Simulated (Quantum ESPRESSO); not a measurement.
# O K edges of CaTiO3, LiCuO2 and ZnGeO3

How do the cations around the absorber shape the O K edge?

Each spectrum comes from a core-hole supercell calculation (Quantum ESPRESSO XSpectra, PBEsol (with +U on some cations), full core hole (charged cell), supercells with 5.0 to 5.5 Å between holes, Lorentzian half width 0.4 eV up to 4 eV, rising linearly to 1.75 eV at 25 eV (folded afterwards from narrower runs)). Logs are left out.

## (1) The absorbers

| crystal | absorber's surroundings | own zero (eV) | rising edge (eV) | first and strongest maxima up to 24 eV above its own zero, eV (height) |
| --- | --- | --- | --- | --- |
| CaTiO3 (perovskite at 1598 K, I4/mcm) | 2 Ti at 1.95 Å (bent, 170°, site symmetry m2m) | 526.6 | 527.3 | 1.3 eV (1.28), 4.8 eV (2.23), 13.8 eV (1.39) and 20.7 eV (0.84) |
| LiCuO2 (Pnnm) | 2 Cu at 1.87 Å (bent, 95°, site symmetry m) | 525.4 | 525.0 | 0.4 eV (1.86) and 10.5 eV (2.20) |
| ZnGeO3 (R-3) | 1 Ge at 1.90 Å, 1 Ge at 1.96 Å, 1 Zn at 2.02 Å and 1 Zn at 2.34 Å (4-fold, site symmetry 1) | 526.9 | 528.9 | 3.4 eV (2.23), 4.4 eV (1.75) and 9.1 eV (2.27) |

The rising edge is the photon energy at which the scaled intensity first reaches 0.6 (total-energy differences plus the lowest empty eigenvalue of the charged cell, less 8.9 eV, the free-atom term for the hole's spin); it carries a common error. In the free atom PBEsol prices this hole about 2 eV below PBE, which is itself good to a few eV.

## (2) The spectra

Energy from 525.4 eV, the lowest zero; each curve has a mean of 1 over its first 20 eV:

```
E (eV)  CaTiO3  LiCuO2  ZnGeO3
 -2.00    0.05    0.10    0.04
 -1.25    0.06    0.18    0.05
 -0.50    0.08    0.52    0.06
  0.25    0.12    1.76    0.07
  1.00    0.21    0.90    0.10
  1.75    0.57    0.28    0.14
  2.50    1.27    0.17    0.25
  3.25    0.84    0.16    0.51
  4.00    0.80    0.18    1.13
  4.75    1.17    0.23    2.20
  5.50    1.88    0.35    1.58
  6.25    2.02    0.61    1.56
  7.00    1.12    1.05    1.05
  7.75    0.71    1.54    1.04
  8.50    0.74    1.91    1.34
  9.25    0.81    2.02    1.65
 10.00    0.89    2.13    2.15
 10.75    1.00    2.16    2.23
 11.50    1.02    1.82    1.86
 12.25    1.00    1.55    1.38
 13.00    1.07    1.24    0.96
 13.75    1.23    1.00    0.70
 14.50    1.37    0.85    0.61
 15.25    1.36    0.80    0.60
 16.00    1.12    0.81    0.55
 16.75    0.86    0.82    0.49
 17.50    0.71    0.77    0.47
 18.25    0.67    0.69    0.47
 19.00    0.68    0.65    0.47
 19.75    0.69    0.65    0.47
 20.50    0.75    0.63    0.48
 21.25    0.82    0.60    0.48
 22.00    0.84    0.58    0.48
 22.75    0.80    0.58    0.48
 23.50    0.74    0.62    0.49
 24.25    0.69    0.66    0.51
 25.00    0.62    0.68    0.54
 25.75    0.56    0.69    0.59
 26.50    0.52    0.69    0.66
 27.25    0.51    0.70    0.74
 28.00    0.53    0.73    0.81
 28.75    0.55    0.77    0.85
 29.50    0.58    0.79    0.83
 30.25    0.61    0.80    0.80
 31.00    0.62    0.79    0.76
 31.75    0.64    0.78    0.72
```

## (3) Reading

After the best relative shift (up to 4 eV allowed) the most alike pair, ZnGeO3 (R-3) and CaTiO3 (perovskite at 1598 K, I4/mcm), differs by 49 % r.m.s., the least alike, ZnGeO3 (R-3) and LiCuO2 (Pnnm), by 55 %. Between 0 and 20 eV on the axis shown, these two part most near 4.8 eV, where ZnGeO3 (R-3) is higher by 2.0. The rising edges span 3.9 eV, lowest for LiCuO2 (Pnnm). For CaTiO3 (perovskite at 1598 K, I4/mcm): a K edge sees empty p states; the first features are O p mixed into the empty d states of the Ti neighbours, and the broad ones above probably into the cations' higher empty bands. For LiCuO2 (Pnnm): a K edge sees empty p states; the first features are O p mixed into the empty d states of the Cu neighbours, and the broad ones above probably into the cations' higher empty bands. For ZnGeO3 (R-3): a K edge sees empty p states on the absorber.

The starting moments shrank to 0.00 μB or less, so this is hardly a magnetic state. Lifetime broadening is put in by hand, and intensities beyond about 20 eV depend on it. All cells keep the holes under 6.5 Å apart, so shapes are probably not fully converged. CaTiO3 (perovskite at 1598 K, I4/mcm) has several inequivalent sites of the absorber; only the listed one is shown, while a measurement adds them all. The structures are entries of the Crystallography Open Database and the Materials Project (computed), used as given.

Wall times in the study that this comes from, which may hold more runs than are used here, on shared hosts:

| program | run | level | formula | atoms | k-mesh | cutoff | core hole | hardware | runs | wall time |
| --- | --- | --- | --- | --- | --- | --- | --- | --- | --- | --- |
| Quantum ESPRESSO's pw.x | SCF | PBEsol | ZnGeO3 | 10 | 5×5×5 to 7×7×7 | 50 Ry to 75 Ry | various | 4 MPI ranks of Intel Xeon Platinum 8488C (Sapphire Rapids) | 5 | 36 s to 3.4 min each |
| Quantum ESPRESSO's ld1.x | pseudopotential | PBEsol | ZnGeO3 | 10 | – | – | FCH | 1 thread of Intel Xeon Platinum 8488C (Sapphire Rapids) | 1 | 0.77 s |
| Quantum ESPRESSO's xspectra.x | absorption spectrum | PBEsol | ZnGeO3 | 10 | 6×6×6 | 50 Ry | FCH | 4 MPI ranks of Intel Xeon Platinum 8488C (Sapphire Rapids) | 1 | 3.4 min |
| Quantum ESPRESSO's pw.x | SCF | PBEsol+U, spin-polarised | LiCuO2 | 8 | 5×5×10 | 50 Ry | – | 4 MPI ranks of Arm Neoverse V1 | 1 | 2.6 min |
| Quantum ESPRESSO's pw.x | SCF | PBEsol+U, spin-polarised | LiCuO2 | 16 | 4×4×4 | 50 Ry | various | 4 MPI ranks of Arm Neoverse V1 | 3 | 5.3 to 6.1 min each |
| Quantum ESPRESSO's ld1.x | pseudopotential | PBEsol+U | LiCuO2 | 16 | – | – | FCH | 1 thread of Arm Neoverse V1 | 1 | 0.65 s |
| Quantum ESPRESSO's xspectra.x | absorption spectrum | PBEsol+U | LiCuO2 | 16 | 5×5×5 | 50 Ry | FCH | 4 MPI ranks of Arm Neoverse V1 | 1 | 13 min |
| Quantum ESPRESSO's pw.x | SCF | PBEsol | CaTiO3 | 10 | 5×5×5 to 7×7×7 | 52 Ry | various | 4 MPI ranks of AMD EPYC 9R45 (Zen 5) | 4 | 44 s to 2.8 min each |
| Quantum ESPRESSO's ld1.x | pseudopotential | PBEsol | CaTiO3 | 10 | – | – | FCH | 1 thread of AMD EPYC 9R45 (Zen 5) | 1 | 0.71 s |
| Quantum ESPRESSO's xspectra.x | absorption spectrum | PBEsol | CaTiO3 | 10 | 6×6×6 | 52 Ry | FCH | 4 MPI ranks of AMD EPYC 9R45 (Zen 5) | 1 | 94 s |

Each time is that of one step. Some steps read the files of earlier runs, which need not all be listed here.

[Logs are printed without paths, hosts, clocks, repeated set-up lines and the standing remarks that a program may print on its own settings, such as how far it seeks lower states.]

[Hosts, paths, dates, database ids (printed as entryN), source tags and the programs' standing remarks are cut or masked in the printed files.]

[This study's Quantum ESPRESSO runs used version 7.5.]
